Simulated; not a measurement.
# The interstitial Li_i (void) in SiO2 (P3_121) at charge 0, part 2 of 2

How does the lattice of SiO2 (P3_121) respond to Li_i (void) at charge 0, and which states lie at the filling edge? The model is a cell of 72 host atoms with 1 Li put in.

Plane-wave PAW DFT, r2SCAN; relaxation and single points of a defect supercell.

So far: Set-up; Geometry, r2SCAN.

### Step 3. Single point

Level of this step: plane-wave PAW DFT, r2SCAN; single point of a neutral defect supercell on the structure relaxed with r2SCAN; PAW set soft_1.

Defect states can disperse in a cell of this size, so the energy is taken again at a 2×2×2 shifted mesh, on the relaxed structure. This run also reports how far each state near the gap is spread, and the spin density at the nuclei.

The sampling is now a 2×2×2 shifted mesh.

The input, q0_M1.point/input.yaml:

```yaml
crystal:
  checkpoint: "../q0_M1.relax.run"
  host: checkpoint
basis:
  ecutwfc: 500
  xc_grid: 2
hamiltonian:
  xc: r2scan
  pseudopotentials: { kind: paw, paw: { folder: soft_1 } }
kpoints:
  mp_grid: { grid: [2, 2, 2], shift: [0.5, 0.5, 0.5] }
magnetization:
  spin_polarized: true
  initial_magnetization: 1
  spin_locking: { lock_magnetization: hard }
scf:
  occupations: { method: fermi_dirac, width: 0.01 }
  max_iter: 100
output:
  forces: true
  eigenvalues: true
  charged_corrections:
    epsilon: [2.49, 2.49, 2.52]
    static_epsilon: [4.64, 4.64, 4.86]
    defect_position: [1.0, 0.173454, 0.083333]
  eigenstates: { localisation: true }
  populations: true
  efg: {}
  band_densities: [{ bands: [v1, v1] }, { bands: [c1, c1] }]
  write_density: true
  write_potential: true
  volumetric_format: npy
  elf: true
checkpoint:
  read: "../q0_M1.relax.run"
  write: "../q0_M1.point.run"
  compress: false
  write_wavefunctions: false
  write_every: 100000
```

Launch:

```sh
$ dft run input.yaml --threads 4 --pin off --max-ram 7536MiB --backend cpu --events-out ev --progress --plain --runs-dir out
```

Numbers of over 12 decimals in the logs are rounded to 6 here.

What it wrote:

```text
[...]
crystal.checkpoint: the structure is that of <dir>, a `relax` run, at its step 20: its result, under r2scan at a charge of 0 e; 73 atoms read, 0 with a starting moment; crystal.structure_sha256 for this input is
[...]
Crystal: 73 atoms, lattice volume = 908.797 Å³
Basis set: ecut = 500 eV, 23025 PW (Γ), exchange–correlation on 144×144×160 points (8 copies of the dense FFT grid, shifted against one another)
Bands: 267, of which v1, the nominal top of the filled ones, is band 194 counted from 1 (193 counted from 0)
Symmetry: 1 space group operations
[...]
k-points: 4 of 8 (time reversal used)
[...]
Stability of the state it starts from, as read at its close in the collinear treatment: not read, because the mixer in use, unlike msr1, does not test its closes by its own steps (another_mixer); its run was given moments
Starting moments: Σ|m| = 1 μB on 73 of 73 sites; this step starts from the density that it was given
[...]
SCF iter   8: F=-42925.684879 eV  HF=-42925.684879 eV  |F-HF|=2.81e-9  |Δ(HF+E_count)|=   1.37e-8  Δρ=1.18e-6 (↑1.08e-6 ↓1.18e-6)  dr2=3.28e-8  dr2_τ=4.00e-10  dr2_m=3.78e-10  M=1.000 μB ∫|m|=1.027 μB  ethr=2.58e-11  ⟨swp⟩=13.8  Hψ=15532  notcnv=0
SCF 1 converged in 8 iterations: F = -42925.684879 eV  dr2 = 3.28e-8
[...]
this state was not tested for a lower state beside it, because the mixer in use, unlike msr1, does not test its closes by its own steps (another_mixer; see scf.mixing.algorithm and scf.lower_state_search)
SCF converged after 8 iterations
Magnetization: 1.0000 μB (194.0000 up, 193.0000 down)
Absolute magnetization: 1.0267 μB (∫|ρ↑−ρ↓|, with the PAW one-centre terms)
[...]
Per-site moments (μB) at R_I (Å): [(0.00183724, 0.662764), (0.00206927, 0.661287), (0.00291389, 0.658832), [... 70 left out ...]
Free energy (F): -42925.684879 eV
[...]
Internal energy: -42925.684879 eV  (E = F + TS)
E sigma→0 (E₀):  -42925.684879 eV
Fermi energy:    9.195712 (↑ 9.684464, ↓ 5.558157) eV
[...]
--- Forces (eV/Å), atoms counted from 1 ---
  atom   1  Si    -0.00972384     0.01063827    -0.00251141
  atom   2  Si     0.01168299     0.01656618     0.01024538
  [... 2 atoms left out ...]
  atom   5  O     -0.00729533    -0.00332536    -0.00039224
  atom   6  O     -0.01951885    -0.00998228    -0.00167864
  atom   7  O      0.01460557    -0.01158994    -0.01542417
  [... 5 atoms left out ...]
  atom  13  O     -0.00263417    -0.00644951    -0.00033768
  [... 25 atoms left out ...]
  atom  39  Si     0.00209929    -0.00319013     0.01437525
  [... 4 atoms left out ...]
  atom  44  O      0.00285107    -0.01319128    -0.01326944
  [... 9 atoms left out ...]
  atom  54  O     -0.01454244    -0.00411147     0.01243568
  [... 4 atoms left out ...]
  atom  59  O     -0.00266265     0.01582465     0.01379098
  [... 13 atoms left out ...]
  atom  73  Li     0.00811176     0.00541585     0.00205384
  max |Σ_I F_I| component: 8.51e-4 eV/Å
--- PAW observables at the nuclei: V_zz in 10²¹ V/m², potentials from the cell's mean, atoms counted from 1 ---
  atom   1  Si V_zz =    +1.506059   η = 0.7834   by run symmetry: allowed
            electrostatic potential = -1353.977459 V   contact ρ = 12845.443466 e/Å³   contact ρ_s (e/Å³): all electrons +0.322219, valence +0.321573
  [... 6 lines on atoms farther from the defect left out ...]
  atom   5  O  V_zz =    +9.295373   η = 0.1972   by run symmetry: allowed
[...]
atom   6  O  V_zz =    +8.913336   η = 0.2051   by run symmetry: allowed
[...]
atom   7  O  V_zz =    +8.524375   η = 0.4837   by run symmetry: allowed
[...]
atom  13  O  V_zz =    +9.134965   η = 0.1530   by run symmetry: allowed
[...]
atom  39  Si V_zz =    -2.418373   η = 0.6882   by run symmetry: allowed
[...]
atom  44  O  V_zz =    +8.777805   η = 0.2978   by run symmetry: allowed
[...]
atom  54  O  V_zz =    +8.989964   η = 0.1961   by run symmetry: allowed
[...]
atom  59  O  V_zz =    +8.808669   η = 0.2883   by run symmetry: allowed
[...]
atom  73  Li V_zz =    +0.054117   η = 0.5685   by run symmetry: allowed
[...]
--- Band table (eV; the first three rows and the last of 8) ---
[...]
[... further k-points left out ...]
--- Löwdin populations: 73 sites ---
  site symbol       q [e]    m [muB]
     0     Si      2.2243     0.0220
     1     Si      2.2373     0.0230
  [... 2 atoms left out ...]
     4      O      6.7879     0.0057
     5      O      6.7898     0.0057
     6      O      6.8397     0.0079
  [... 5 atoms left out ...]
    12      O      6.7907     0.0054
  [... 25 atoms left out ...]
    38     Si      2.2471     0.0277
  [... 4 atoms left out ...]
    43      O      6.8343     0.0088
  [... 9 atoms left out ...]
    53      O      6.7911     0.0049
  [... 4 atoms left out ...]
    58      O      6.8345     0.0090
  [... 13 atoms left out ...]
    72     Li      2.2772     0.1307
  spilling = 0.013775 (of n_electrons = 387.000000)
--- Band densities, each state counted as filled ---
  window                                       electrons  max residual (eV)  cut levels
  bands: [v1, v1]                    1.000000 + 1.000000             6.5e-5           0
  bands: [c1, c1]                    1.000000 + 1.000000             5.9e-5           0
```

The job ended after 1.9 min (4 threads of Intel Xeon 6975P-C (Granite Rapids), shared host; peak memory 6.3 GiB).

Under r2SCAN at a 2×2×2 shifted mesh the largest force component on this structure is 0.03 eV/Å.

From eigenstates.tsv, first k-point; energies on the run's zero. The participation number counts the atoms that a state is spread over, of 73; bands count from 0.

```tsv
spin	band	energy (eV)	occupation	participation	largest share on	share
down	187	1.938	1.00	38.3	O51	0.05
down	188	1.965	1.00	36.6	O15	0.05
down	189	2.033	1.00	36.3	O58	0.05
down	190	2.051	1.00	25.7	O68	0.08
down	191	2.064	1.00	33.0	O16	0.06
down	192	2.074	1.00	39.4	O17	0.04
down	193	9.440	0.00	65.6	Li73	0.02
down	194	10.114	0.00	52.3	Li73	0.04
down	195	10.187	0.00	53.9	O23	0.03
down	196	10.367	0.00	64.8	O13	0.03
down	197	10.895	0.00	61.2	O14	0.03
up	188	1.954	1.00	36.5	O15	0.05
up	189	2.022	1.00	36.3	O58	0.05
up	190	2.041	1.00	25.6	O68	0.08
up	191	2.054	1.00	32.9	O16	0.06
up	192	2.063	1.00	39.0	O17	0.04
up	193	9.375	1.00	64.9	Li73	0.02
up	194	10.049	0.00	51.8	Li73	0.04
up	195	10.126	0.00	53.4	O23	0.04
up	196	10.308	0.00	64.5	O13	0.03
up	197	10.839	0.00	60.8	O14	0.03
up	198	10.905	0.00	61.5	O31	0.03
```

Löwdin populations of the atoms near the centre, and their excess over far atoms of the same element, which can also hold differences between inequivalent host sites (the log counts sites from 0):

```tsv
atom	distance from the centre (Å)	electrons	excess
Li73	1.84	2.277	-
O54	2.25	6.791	0.001
O7	2.26	6.840	0.050
O59	2.26	6.834	0.045
O44	2.26	6.834	0.044
O6	2.32	6.790	0.000
O13	2.38	6.791	0.001
Si1	2.48	2.224	0.008
```

The atoms' spheres hold 0.27 of the 1 μB, none over 0.01 μB.

Isotropic hyperfine couplings from the contact spin densities (Fermi contact term with core polarisation, no dipolar part), the largest:

```tsv
atom	isotope	distance from the centre (Å)	contact spin density (e/Å³)	A (MHz)
O59	17O	2.26	0.814	-73.1
O44	17O	2.26	0.784	-70.4
Si39	29Si	2.53	0.510	-67.2
Si3	29Si	3.69	0.498	-65.6
O7	17O	2.26	0.711	-63.9
O24	17O	3.69	0.706	-63.4
O43	17O	2.82	0.658	-59.1
O23	17O	4.66	0.617	-55.4
O60	17O	4.10	0.615	-55.2
O72	17O	3.71	0.577	-51.8
```

Spin density in the bc plane at fractional x = 0.000, through the centre, with atoms of Si and Li within 0.45 Å of it.

Ten even steps from '_' (-0.32 × 1e-3 e/Å³) to '@' (3.47 × 1e-3 e/Å³), each cell a mean:
```
======++++++--..__..__..::::::::------==--..__..____::--
----------==--..__..____::::::::::::--====..__....__..--
----::::--==--::........::::::::::::--====--::......::--
--::::------::::------::::::::::::::----::--====--::----
::::::::----::::::::::::::::::::::::----::::::::::::::::
::::::::--==--..__..__....::::::::::::----..__..____..::
::::::::----::__..::____..::::::::::::--::....::..__..::
::::::------::..______..::::::::::------::..______....::
::::::--------::......::::::::::::--------::::....::::::
::::::----==------::----::::::::::----====------------::
::::----====----::::::--::::::::::--======------------::
::::----====--::......::::::::::----====--::......::::::
----------==--..______..::::::------====--..________..::
----------++==..__..____..::--------==++==..__::..__..--
==------==++++::____....::------::--==++==::______..::--
++==----++++------==------------::--====------==--====++
++++====++++==::::::::::--------::::--------========++**
++++======++==..__..__..::------::::--====::..____::==++
::--==++++++==....--____::------------==--..______..----
##::==**##**++::______..::----------======::______..::--
==::++%%@@%%**==::::::::----------==++++++==------==--::
--++##@@@@@@##**==----------::----==++++++++++++++++++==
++**##%%@@%%##++------------::----==++++++====--==++++++
++****####**++--......::::::::------======::......::==++
```
Columns run along b (9.8 Å), rows up along c (10.8 Å). Atoms in or near the plane, at fractional coordinates: Si at (0.24, 0.33), Si at (0.23, 0.83), Si at (0.74, 0.33), Si at (0.74, 0.83), Li at (0.00, 0.16).

ELF in the bc plane at fractional x = 0.000, through the centre, with atoms of Si and Li within 0.45 Å of it. It is the smooth field of the valence electrons, not physical close to the nuclei.

Values, 13 rows by 16 columns, each cell a mean:
```
0.01 0.13 0.21 0.16 0.65 0.83 0.73 0.17 0.01 0.12 0.21 0.14 0.61 0.83 0.75 0.21
0.02 0.14 0.29 0.19 0.42 0.56 0.36 0.07 0.02 0.13 0.29 0.19 0.38 0.54 0.37 0.07
0.02 0.12 0.26 0.19 0.38 0.50 0.31 0.06 0.01 0.09 0.24 0.18 0.37 0.52 0.35 0.07
0.01 0.14 0.23 0.18 0.67 0.83 0.74 0.19 0.01 0.10 0.21 0.16 0.63 0.83 0.77 0.22
0.01 0.01 0.02 0.05 0.37 0.54 0.34 0.04 0.01 0.01 0.01 0.04 0.34 0.54 0.37 0.05
0.01 0.01 0.01 0.01 0.07 0.12 0.06 0.01 0.01 0.01 0.01 0.01 0.06 0.11 0.05 0.01
0.01 0.03 0.06 0.09 0.54 0.77 0.60 0.11 0.01 0.02 0.05 0.08 0.52 0.76 0.60 0.11
0.02 0.21 0.37 0.20 0.59 0.79 0.66 0.16 0.02 0.16 0.32 0.19 0.62 0.80 0.70 0.19
0.02 0.08 0.19 0.18 0.24 0.31 0.15 0.02 0.01 0.07 0.18 0.18 0.25 0.32 0.16 0.03
0.03 0.20 0.38 0.21 0.53 0.78 0.66 0.19 0.02 0.21 0.41 0.22 0.49 0.73 0.61 0.14
0.71 0.09 0.16 0.08 0.49 0.78 0.67 0.16 0.01 0.06 0.13 0.08 0.47 0.77 0.60 0.25
0.25 0.02 0.01 0.02 0.08 0.16 0.09 0.01 0.01 0.01 0.01 0.01 0.07 0.16 0.09 0.08
0.01 0.01 0.02 0.04 0.30 0.46 0.27 0.03 0.01 0.01 0.01 0.04 0.29 0.48 0.32 0.04
```
Columns run along b (9.8 Å), rows up along c (10.8 Å). Atoms in or near the plane, at fractional coordinates: Si at (0.24, 0.33), Si at (0.23, 0.83), Si at (0.74, 0.33), Si at (0.74, 0.83), Li at (0.00, 0.16).

Valence density in the bc plane at fractional x = 0.000, through the centre, with atoms of Si and Li within 0.45 Å of it. It is the smooth field of the valence electrons, not physical close to the nuclei.

Ten steps, logarithmic in the rise over the least value, from '_' (0.0 e/Å³) to '@' (6.3 e/Å³), each cell a mean:
```
______......::==++**++--..________......::--++**++==::__
____..::::----==**##**==..______..::::::--==******==::__
____..::------==++++==::..______..::------==++++==--..__
____..::----::::----::..________..::----::::------..____
____..::----::--====--::________..::----::--====--::..__
____..::------==****++--..______..::------==****++==::__
____....::::--==**##**==::________....::::==**##**==::__
__________....--==++==--..______________..--==++++--..__
______________..::::::..__________________..::::::..____
________________________________________________________
________________......______________________......______
____________..::------::..________________..------::..__
________....::--++**++--..__________....::--++**++==::__
____..::::::--==**##**==::______....::::--==**##**==::__
____..::------==++++==--..______..::------==++++++--..__
____..::----::::------..________..::----::::--==--::____
____..::----::--====--::..______..::----::--====--::..__
__..::::------==++**++==::______..::------==++**++--::..
++--..::::::::==++##**==::______....::::::==++****==::--
@@%%--........::==++==--..__________......::==++==----##
@@##::________..::::::..__________________....::::..::**
::..__________________________________________________..
________________......______________________......______
____________..::------::________________..::------::..__
```
Columns run along b (9.8 Å), rows up along c (10.8 Å). Atoms in or near the plane, at fractional coordinates: Si at (0.24, 0.33), Si at (0.23, 0.83), Si at (0.74, 0.33), Si at (0.74, 0.83), Li at (0.00, 0.16).

From the caveats of place-levels on the r2SCAN run of this state at a 2×2×2 shifted mesh, each cut to its opening words:

- charge 0 (1 μB): a band-filling correction moves a carrier to the host's band edge, which changes its energy by -0.085 eV
- charge 0 (1 μB): its displacements don't fall off away from the defect: farther atoms stand 0.05 Å off the host's places
- charge 0 (1 μB): its moments are held at its close (magnetization.spin_locking), by a field of 0.179 eV a Bohr magneton, and its energy and levels are of the state that this [...]
- charge 0 (1 μB): flagged: stability check not made

### Step 4. Summary of results

| Quantity | Value |
| --- | --- |
| charge | 0 |
| total moment | 1.00 μB, locked in the input |
| energy gained in the first finished relaxation of this state as set up | 4.28 eV, from the start as set up |
| largest displacement from the places given at the start | 1.85 Å |
| neighbours of Li73 | O 1.95, O 1.95, O 1.98, O 1.98, Si 2.56, Si 2.60 Å |
| states at the filling edge | highest filled above lowest empty |

**Reading.** At charge 0 the cell relaxes by 4.28 eV from its start (a figure that depends in part on that start) in its first finished relaxation; after the last one (r2SCAN) atoms stand up to 1.85 Å from the places given at the start. place-levels (r2SCAN) holds charge 0 at 1 μB, and puts (+1/0) at 6.65 eV (with band filling) above the valence top, with a gap of 6.60 eV. The energy fell by 4.280 eV from the randomly displaced start; against the sites as typed, Li73 ends farthest off, by 1.85 Å, once the mean shift is taken out. Li73 ends 1.84 Å from where it was put, so the defect's name tells the start alone. Under r2SCAN at a 2×2×2 shifted mesh, the highest filled level lies above the lowest empty one, over k-points or spin channels, under a smearing of 0.01 eV. Under r2SCAN at a 2×2×2 shifted mesh, the place-levels run that reads this state adds a band-filling term of -0.08 eV, which it does where it finds carriers beyond a band edge of the host. Under r2SCAN the spin or a carrier reads as spread out; as far as it is, those hyperfine couplings shrink as the cell grows and aren't those of a centre alone. Keep in mind: r2SCAN makes the gap too small and tends to spread out bound carriers.

[Logs are printed without paths, hosts, clocks, repeated set-up lines and the standing remarks that a program may print on its own settings, such as how far it seeks lower states.]

[Hosts, paths, dates, database ids (printed as entryN), source tags and the programs' standing remarks are cut or masked in the printed files.]

[A defect's name tells the site on which it was built; relaxed atoms can leave that site.]

[For some hosts the program warned that the k-mesh of the response run may be too coarse for force constants and the static dielectric constant; such warnings are not shown here.]
